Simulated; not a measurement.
# Rb2MnF4: which magnetic order is lowest

A self-consistent run ends on one state, which hangs on the start. Several orders of Rb2MnF4 are therefore started and their energies compared.

Method: LDA with U = 2.4 eV on Mn d; plane-wave spin-polarised DFT, collinear, default PAW files, self-consistent single point.

Report form: the programs' logs are mostly left out.

In doubt: couplings from runs with rigid moments are approximate, which bears on exchange couplings and what follows from them.

### 1. The structure

It takes space group I4/mmm (No. 139, tetragonal). Conventional cell: a = 4.227 Å, b = 4.227 Å, c = 13.799 Å, α = 90.00°, β = 90.00°, γ = 90.00°. Nearest to Rb lie 9 F at 2.77 to 2.99 Å. Mn has 6 F at 2.11 Å nearest. Nearest to F lie 1 Mn at 2.11 Å and 5 Rb at 2.77 to 2.99 Å. Nearest to F lie 2 Mn at 2.11 Å and 4 Rb at 2.92 Å. Farther neighbours and most contacts between anions are not listed.

### 2. Start 1: ferro +

The first start has every moment pointing the same way.

The input, input.yaml:

```yaml
crystal:
  lattice:
    - [-2.11349215, 2.11349215, 6.89967366]
    - [2.11349215, -2.11349215, 6.89967366]
    - [2.11349215, 2.11349215, -6.89967366]
  atoms:
    - { symbol: Rb, position: [0.35368921, 0.35368921, 0.0] }
    - { symbol: Rb, position: [0.64631079, 0.64631079, 0.0] }
    - { symbol: Mn, position: [0.0, 0.0, 0.0], spin: 4.5 }
    - { symbol: F, position: [0.15274669, 0.15274669, 0.0] }
    - { symbol: F, position: [0.84725331, 0.84725331, 0.0] }
    - { symbol: F, position: [0.5, 0.0, 0.5] }
    - { symbol: F, position: [0.0, 0.5, 0.5] }
magnetization:
  spin_polarized: true
kpoints:
  mp_grid: { grid: [10, 10, 10] }
hamiltonian:
  xc: lda
  hubbard:
    sites: [{ species: Mn, l: d, u_eff: 2.4 }]
    projectors: ortho-atomic
scf:
  occupations: { method: fermi_dirac, width: 0.1 }
checkpoint:
  write: ground.run
  compress: false
  write_wavefunctions: false
  write_every: 100000
output:
  write_density: true
  write_potential: true
  elf: true
  volumetric_format: npy
```

The run is started by

```
$ dft run input.yaml --threads 4 --pin off --max-ram 8192MiB --backend cpu --events-out ev --progress --plain --runs-dir out
```

The job ended after 9.5 s (4 threads of AMD EPYC 9R45, shared host; peak memory 1.1 GiB; 34 s of CPU time).

Site moment by atom:

| atom | site moment (μB) |
| --- | --- |
| Rb1 | 0.00 |
| Rb2 | 0.00 |
| Mn3 | 4.18 |
| F4 | 0.04 |
| F5 | 0.04 |
| F6 | 0.07 |
| F7 | 0.07 |

The run ends ferromagnetic, with moments up to 4.18 μB.

Spin density in the ac plane of the conventional cell at fractional y = 0.000, with atoms of Rb and Mn and F within 0.2 Å of it.

Ten even steps from '0' (0.0 e/Å³) to '9' (6.4 e/Å³), each cell a mean:
```
63000000000015
00000000000000
00000000000000
00000000000000
00000000000000
00000000000000
00000000000000
00000000000000
00000000000000
00000000000000
00000000000000
00000000000000
00000000000000
00000000000000
00000000000000
00000000000000
00000000000000
00000000000000
00000000000000
00000000000000
00000000000000
00000000000000
10000000000000
94100000000027
```
Columns run along a (4.2 Å), rows up along c (13.8 Å), edges of the conventional cell, whose origin can differ from the input's. Atoms in or near the plane, at fractional coordinates: Rb at (0.00, 0.35), Rb at (0.00, 0.65), Mn at (0.00, 0.00), F at (0.00, 0.15), F at (0.00, 0.85), F at (0.50, 0.50), F at (0.50, 0.00).

Valence density in the ac plane of the conventional cell at fractional y = 0.000, with atoms of Rb and Mn and F within 0.2 Å of it. It is the smooth field of the valence electrons, not physical close to the nuclei.

Values in e/Å³, 24 rows by 14 columns, each cell a mean:
```
13  7  2  0  0  2  5  7  3  1  0  1  3 10
 1  1  0  0  0  0  0  0  0  0  0  0  0  1
 3  2  1  0  0  0  0  0  0  0  0  0  1  2
11  6  1  0  0  0  0  0  0  0  0  1  3  9
 3  2  1  0  0  0  0  0  0  0  0  0  1  3
 0  0  0  0  0  0  0  0  0  0  0  0  0  0
 1  0  0  0  0  0  0  0  0  0  0  0  0  1
 2  2  1  0  0  0  0  0  0  0  0  1  1  2
 1  2  2  1  0  0  0  0  0  0  0  1  2  2
 2  1  1  0  0  0  0  0  0  0  0  0  1  2
 0  0  0  0  0  0  1  1  1  0  0  0  0  0
 0  0  0  0  1  2  8 10  5  1  0  0  0  0
 0  0  0  0  0  2  5  7  3  1  0  0  0  0
 1  0  0  0  0  0  0  0  0  0  0  0  0  0
 2  2  1  0  0  0  0  0  0  0  0  1  1  2
 1  2  2  1  0  0  0  0  0  0  0  1  2  2
 2  1  1  0  0  0  0  0  0  0  0  1  1  2
 0  0  0  0  0  0  0  0  0  0  0  0  0  0
 0  0  0  0  0  0  0  0  0  0  0  0  0  0
 6  3  1  0  0  0  0  0  0  0  0  0  2  5
10  5  1  0  0  0  0  0  0  0  0  1  3  8
 1  1  0  0  0  0  0  0  0  0  0  0  1  1
 2  1  0  0  0  0  1  1  1  0  0  0  1  2
19 10  2  0  1  2  7 10  5  1  0  1  5 15
```
Columns run along a (4.2 Å), rows up along c (13.8 Å), edges of the conventional cell, whose origin can differ from the input's. Atoms in or near the plane, at fractional coordinates: Rb at (0.00, 0.35), Rb at (0.00, 0.65), Mn at (0.00, 0.00), F at (0.00, 0.15), F at (0.00, 0.85), F at (0.50, 0.50), F at (0.50, 0.00).

ELF in the ac plane of the conventional cell at fractional y = 0.000, with atoms of Rb and Mn and F within 0.2 Å of it. It is the smooth field of the valence electrons, not physical close to the nuclei.

Values, 24 rows by 14 columns, each cell a mean:
```
0.70 0.57 0.31 0.14 0.38 0.72 0.74 0.71 0.76 0.60 0.21 0.18 0.44 0.65
0.27 0.23 0.14 0.08 0.13 0.33 0.51 0.54 0.44 0.23 0.09 0.10 0.18 0.25
0.68 0.66 0.53 0.28 0.08 0.04 0.06 0.06 0.04 0.04 0.15 0.40 0.61 0.67
0.60 0.76 0.76 0.54 0.20 0.03 0.01 0.01 0.01 0.08 0.35 0.67 0.79 0.69
0.74 0.73 0.63 0.41 0.16 0.03 0.01 0.00 0.01 0.07 0.27 0.53 0.69 0.74
0.24 0.22 0.15 0.08 0.03 0.01 0.00 0.00 0.00 0.02 0.05 0.11 0.18 0.24
0.58 0.55 0.46 0.30 0.12 0.02 0.00 0.00 0.01 0.05 0.20 0.38 0.51 0.57
0.62 0.77 0.85 0.75 0.43 0.09 0.01 0.00 0.02 0.21 0.60 0.82 0.84 0.70
0.21 0.60 0.84 0.80 0.46 0.09 0.01 0.01 0.03 0.23 0.65 0.85 0.78 0.39
0.78 0.82 0.77 0.50 0.16 0.07 0.13 0.15 0.10 0.08 0.30 0.64 0.81 0.80
0.53 0.42 0.21 0.10 0.23 0.49 0.65 0.68 0.60 0.37 0.14 0.13 0.31 0.49
0.04 0.03 0.05 0.26 0.62 0.79 0.71 0.62 0.77 0.74 0.46 0.13 0.03 0.03
0.11 0.07 0.05 0.20 0.53 0.75 0.75 0.71 0.77 0.68 0.37 0.10 0.05 0.10
0.70 0.61 0.38 0.15 0.14 0.33 0.50 0.54 0.43 0.23 0.11 0.25 0.50 0.67
0.64 0.78 0.82 0.63 0.26 0.05 0.05 0.06 0.04 0.11 0.43 0.76 0.83 0.71
0.21 0.60 0.85 0.81 0.50 0.10 0.01 0.01 0.03 0.26 0.68 0.86 0.78 0.39
0.76 0.81 0.81 0.67 0.35 0.07 0.01 0.00 0.02 0.17 0.51 0.76 0.83 0.78
0.38 0.35 0.27 0.16 0.06 0.01 0.00 0.00 0.00 0.03 0.10 0.21 0.31 0.37
0.41 0.36 0.27 0.15 0.06 0.01 0.00 0.00 0.01 0.03 0.10 0.21 0.32 0.39
0.72 0.78 0.72 0.49 0.19 0.03 0.01 0.00 0.01 0.08 0.32 0.61 0.77 0.76
0.63 0.76 0.74 0.50 0.17 0.03 0.01 0.01 0.01 0.07 0.31 0.64 0.78 0.70
0.55 0.51 0.38 0.18 0.06 0.07 0.13 0.15 0.11 0.05 0.10 0.27 0.45 0.54
0.34 0.27 0.15 0.09 0.20 0.49 0.65 0.68 0.59 0.36 0.12 0.10 0.20 0.31
0.80 0.66 0.38 0.15 0.42 0.75 0.71 0.62 0.76 0.65 0.24 0.21 0.52 0.75
```
Columns run along a (4.2 Å), rows up along c (13.8 Å), edges of the conventional cell, whose origin can differ from the input's. Atoms in or near the plane, at fractional coordinates: Rb at (0.00, 0.35), Rb at (0.00, 0.65), Mn at (0.00, 0.00), F at (0.00, 0.15), F at (0.00, 0.85), F at (0.50, 0.50), F at (0.50, 0.00).

### 3. Run 2 (antiferro q=(0,0,1/2) +−)

Wavevectors q are in fractions of the reciprocal vectors of the first cell as typed.

Now an order with opposed moments, at the same cutoff and smearing.

The shells start from the occupation matrices of the lowest run so far, in the hope that the orders share one orbital state.

This order needs a doubled cell of 14 atoms.

The input, input.yaml:

```yaml
crystal:
  lattice:
    - [-2.11349215, 2.11349215, 6.89967366]
    - [2.11349215, -2.11349215, 6.89967366]
    - [4.2269843, 4.2269843, -13.79934732]
  atoms:
    - { symbol: Rb, position: [0.35368921, 0.35368921, 0.0] }
    - { symbol: Rb, position: [0.35368921, 0.35368921, 0.5] }
    - { symbol: Rb, position: [0.64631079, 0.64631079, 0.0] }
    - { symbol: Rb, position: [0.64631079, 0.64631079, 0.5] }
    - { symbol: Mn, position: [0.0, 0.0, 0.0], spin: 4.5 }
    - { symbol: Mn, position: [0.0, 0.0, 0.5], spin: -4.5 }
    - { symbol: F, position: [0.15274669, 0.15274669, 0.0] }
    - { symbol: F, position: [0.15274669, 0.15274669, 0.5] }
    - { symbol: F, position: [0.84725331, 0.84725331, 0.0] }
    - { symbol: F, position: [0.84725331, 0.84725331, 0.5] }
    - { symbol: F, position: [0.5, 0.0, 0.25] }
    - { symbol: F, position: [0.5, 0.0, 0.75] }
    - { symbol: F, position: [0.0, 0.5, 0.25] }
    - { symbol: F, position: [0.0, 0.5, 0.75] }
magnetization:
  spin_polarized: true
kpoints:
  mp_grid: { grid: [10, 10, 5] }
hamiltonian:
  xc: lda
  hubbard:
    occupation_matrices:
      a2_more:
        matrix:
          - [0.9956, 0.0, 0.0, 0.0, 0.0]
          - [0.0, 0.998, 0.0, 0.0, 0.0]
          - [0.0, 0.0, 0.998, 0.0, 0.0]
          - [0.0, 0.0, 0.0, 0.9951, 0.0]
          - [0.0, 0.0, 0.0, 0.0, 0.998]
      a2_less:
        matrix:
          - [0.0973, 0.0, 0.0, 0.0, 0.0]
          - [0.0, 0.0354, 0.0, 0.0, 0.0]
          - [0.0, 0.0, 0.0354, 0.0, 0.0]
          - [0.0, 0.0, 0.0, 0.0854, 0.0]
          - [0.0, 0.0, 0.0, 0.0, 0.0322]
    sites:
      - { site: 4, l: d, u_eff: 2.4, starting_ns: [{ spin: up, occupation_matrix: a2_more }, { spin: down, occupation_matrix: a2_less }] }
      - { site: 5, l: d, u_eff: 2.4, starting_ns: [{ spin: up, occupation_matrix: a2_less }, { spin: down, occupation_matrix: a2_more }] }
    projectors: ortho-atomic
scf:
  occupations: { method: fermi_dirac, width: 0.1 }
  lower_state_search: "off"
checkpoint:
  write: ground.run
  compress: false
  write_wavefunctions: false
  write_every: 100000
```

The job ended after 14 s (4 threads; peak memory 2.7 GiB).

Site moment by atom:

| atom | site moment (μB) |
| --- | --- |
| Rb1 | 0.00 |
| Rb2 | 0.00 |
| Rb3 | 0.00 |
| Rb4 | 0.00 |
| Mn5 | 4.15 |
| Mn6 | -4.15 |
| F7 | 0.03 |
| F8 | -0.03 |
| F9 | 0.03 |
| F10 | -0.03 |
| F11 | 0.00 |
| F12 | 0.00 |
| F13 | 0.00 |
| F14 | 0.00 |

The run ends antiferromagnetic, with moments up to 4.15 μB, 4.82 meV an atom below the first run in free energy.

### 4. Run 3 (antiferro q=(0,1/2,0) +−)

A self-consistent run from these starting moments shows which magnetic state they lead to.

The shells start from the occupation matrices of the lowest run so far, in the hope that the orders share one orbital state.

This order needs a doubled cell of 14 atoms.

This run holds the same structure in another cell (b 7.519 → 15.039 Å, c 15.039 → 7.519 Å).

The input, input.yaml:

```yaml
crystal:
  lattice:
    - [-2.11349215, 2.11349215, 6.89967366]
    - [4.2269843, -4.2269843, 13.79934732]
    - [2.11349215, 2.11349215, -6.89967366]
  atoms:
    - { symbol: Rb, position: [0.35368921, 0.176844605, 0.0] }
    - { symbol: Rb, position: [0.35368921, 0.676844605, 0.0] }
    - { symbol: Rb, position: [0.64631079, 0.323155395, 0.0] }
    - { symbol: Rb, position: [0.64631079, 0.823155395, 0.0] }
    - { symbol: Mn, position: [0.0, 0.0, 0.0], spin: 4.5 }
    - { symbol: Mn, position: [0.0, 0.5, 0.0], spin: -4.5 }
    - { symbol: F, position: [0.15274669, 0.076373345, 0.0] }
    - { symbol: F, position: [0.15274669, 0.576373345, 0.0] }
    - { symbol: F, position: [0.84725331, 0.423626655, 0.0] }
    - { symbol: F, position: [0.84725331, 0.923626655, 0.0] }
    - { symbol: F, position: [0.5, 0.0, 0.5] }
    - { symbol: F, position: [0.5, 0.5, 0.5] }
    - { symbol: F, position: [0.0, 0.25, 0.5] }
    - { symbol: F, position: [0.0, 0.75, 0.5] }
magnetization:
  spin_polarized: true
kpoints:
  mp_grid: { grid: [10, 5, 10] }
hamiltonian:
  xc: lda
  hubbard:
    occupation_matrices:
      a2_more:
        matrix:
          - [0.9946, 0.0, 0.0, 0.0, 0.0]
          - [0.0, 0.998, 0.0, 0.0, 0.0]
          - [0.0, 0.0, 0.998, 0.0, 0.0]
          - [0.0, 0.0, 0.0, 0.9928, 0.0]
          - [0.0, 0.0, 0.0, 0.0, 0.998]
      a2_less:
        matrix:
          - [0.1006, 0.0, 0.0, 0.0, 0.0]
          - [0.0, 0.0358, 0.0, 0.0, 0.0]
          - [0.0, 0.0, 0.0358, 0.0, 0.0]
          - [0.0, 0.0, 0.0, 0.0955, 0.0]
          - [0.0, 0.0, 0.0, 0.0, 0.0334]
    sites:
      - { site: 4, l: d, u_eff: 2.4, starting_ns: [{ spin: up, occupation_matrix: a2_more }, { spin: down, occupation_matrix: a2_less }] }
      - { site: 5, l: d, u_eff: 2.4, starting_ns: [{ spin: up, occupation_matrix: a2_less }, { spin: down, occupation_matrix: a2_more }] }
    projectors: ortho-atomic
scf:
  occupations: { method: fermi_dirac, width: 0.1 }
  lower_state_search: "off"
checkpoint:
  write: ground.run
  compress: false
  write_wavefunctions: false
  write_every: 100000
```

Run time: 21 s. Hardware: 4 threads; peak memory 3.7 GiB.

Site moment by atom:

| atom | site moment (μB) |
| --- | --- |
| Rb1 | 0.00 |
| Rb2 | 0.00 |
| Rb3 | 0.00 |
| Rb4 | 0.00 |
| Mn5 | 4.16 |
| Mn6 | -4.16 |
| F7 | 0.04 |
| F8 | -0.04 |
| F9 | -0.04 |
| F10 | 0.04 |
| F11 | 0.06 |
| F12 | -0.06 |
| F13 | 0.00 |
| F14 | 0.00 |

The run ends antiferromagnetic, with moments up to 4.16 μB, 2.50 meV an atom below the first run in free energy.

### 5. Run 4 (ferro +)

The same order again, its shells started from the orbital state of the lowest run.

The input, input.yaml:

```yaml
crystal:
  lattice:
    - [-2.11349215, 2.11349215, 6.89967366]
    - [2.11349215, -2.11349215, 6.89967366]
    - [2.11349215, 2.11349215, -6.89967366]
  atoms:
    - { symbol: Rb, position: [0.35368921, 0.35368921, 0.0] }
    - { symbol: Rb, position: [0.64631079, 0.64631079, 0.0] }
    - { symbol: Mn, position: [0.0, 0.0, 0.0], spin: 4.5 }
    - { symbol: F, position: [0.15274669, 0.15274669, 0.0] }
    - { symbol: F, position: [0.84725331, 0.84725331, 0.0] }
    - { symbol: F, position: [0.5, 0.0, 0.5] }
    - { symbol: F, position: [0.0, 0.5, 0.5] }
magnetization:
  spin_polarized: true
kpoints:
  mp_grid: { grid: [10, 10, 10] }
hamiltonian:
  xc: lda
  hubbard:
    occupation_matrices:
      a2_more:
        matrix:
          - [0.9946, 0.0, 0.0, 0.0, 0.0]
          - [0.0, 0.998, 0.0, 0.0, 0.0]
          - [0.0, 0.0, 0.998, 0.0, 0.0]
          - [0.0, 0.0, 0.0, 0.9928, 0.0]
          - [0.0, 0.0, 0.0, 0.0, 0.998]
      a2_less:
        matrix:
          - [0.1006, 0.0, 0.0, 0.0, 0.0]
          - [0.0, 0.0358, 0.0, 0.0, 0.0]
          - [0.0, 0.0, 0.0358, 0.0, 0.0]
          - [0.0, 0.0, 0.0, 0.0955, 0.0]
          - [0.0, 0.0, 0.0, 0.0, 0.0334]
    sites:
      - { site: 2, l: d, u_eff: 2.4, starting_ns: [{ spin: up, occupation_matrix: a2_more }, { spin: down, occupation_matrix: a2_less }] }
    projectors: ortho-atomic
scf:
  occupations: { method: fermi_dirac, width: 0.1 }
  lower_state_search: "off"
checkpoint:
  write: ground.run
  compress: false
  write_wavefunctions: false
  write_every: 100000
```

Elapsed: 7.8 s, on 4 threads; peak memory 1.1 GiB.

The run ends ferromagnetic, with moments up to 4.18 μB.

It ends on the same state as the earlier run of this order.

### 6. The states side by side

Lowest of the starts tried; no proof of the ground state. Ranking, by row:

| typed order | final state | order kept | energy over the lowest (meV an atom) | energy (meV a magnetic atom) | largest moment (μB) | net moment (μB a cell) | atoms |
| --- | --- | --- | --- | --- | --- | --- | --- |
| antiferro q=(0,0,1/2) +- | antiferromagnetic | yes | 0 | 0 | 4.154 | 0 | 14 |
| antiferro q=(0,1/2,0) +- | antiferromagnetic | yes | 2.318 | 16.23 | 4.165 | 0 | 14 |
| ferro + | ferromagnetic | yes | 4.816 | 33.71 | 4.177 | 5 | 7 |

### 7. Do the couplings give these energies?

Couplings from a run on the lowest state (rigid moments), the nearest shells, then any above a tenth of the largest J:

| pair | distance (Å) | mean J (meV) | range within the shell (meV) |
| --- | --- | --- | --- |
| Mn–Mn | 4.23 | -4.98 | 0 |
| Mn–Mn | 5.98 | -0.0565 | 0 |
| Mn–Mn | 7.52 | -1.6e-4 | 0 |
| Mn–Mn | 8.45 | 0.0230 | 0 |
| Mn–Mn | 9.45 | 2.3e-4 | 0 |
| Mn–Mn | 9.61 | -7.5e-5 | 0 |

With E = −Σ J e·e over ordered pairs, summed pair by pair out to 11.31 Å, the orders cost (meV a magnetic atom):

| typed order | self-consistent | from the couplings |
| --- | --- | --- |
| antiferro q=(0,0,1/2) +- | 0.0 | 0.0 |
| antiferro q=(0,1/2,0) +- | 16.2 | 19.4 |
| ferro + | 33.7 | 39.8 |

### 8. Summary of results

| Item | Value |
| --- | --- |
| lowest state found | antiferromagnetic (typed antiferro q=(0,0,1/2) +−) |
| largest site moment in that state | 4.15 μB |
| net moment a cell in that state | 0 μB |
| next state | antiferromagnetic, 16.2 meV a magnetic atom higher |

**Reading.** Of the runs that finished, the antiferromagnetic state from the start «antiferro q=(0,0,1/2) +−» lies lowest, with moments up to 4.15 μB, 16 meV a magnetic atom below the next, another antiferromagnetic state. The moments on Mn change by no more than 1 % between the orders, so they keep their size. The couplings rank the orders as the self-consistent runs do; the largest miss is 6.09 meV, on an order at 33.7 meV.

To bear in mind: Only 3 distinct end states were reached, which is no proof of the ground state: further patterns and wavevectors are not in the ranking. The cell is a computed entry of a database, at its computed volume; whether it is the phase that this substance takes at low temperature was not checked, so the results belong to this structure alone. The program's own search for lower states was off in the run that this rests on.

[Logs and program files are shortened in this print: banners, set-up blocks, solver, clock and traceback lines can be left out without a mark of their own.]

[Logs are printed without paths, hosts, clocks, repeated set-up lines and the standing remarks that a program may print on its own settings, such as how far it seeks lower states.]

[Hosts, paths, dates, database ids (printed as entryN), source tags and the programs' standing remarks are cut or masked in the printed files.]

[Where a cell is said to come from a database of computed structures, the database is the Materials Project.]
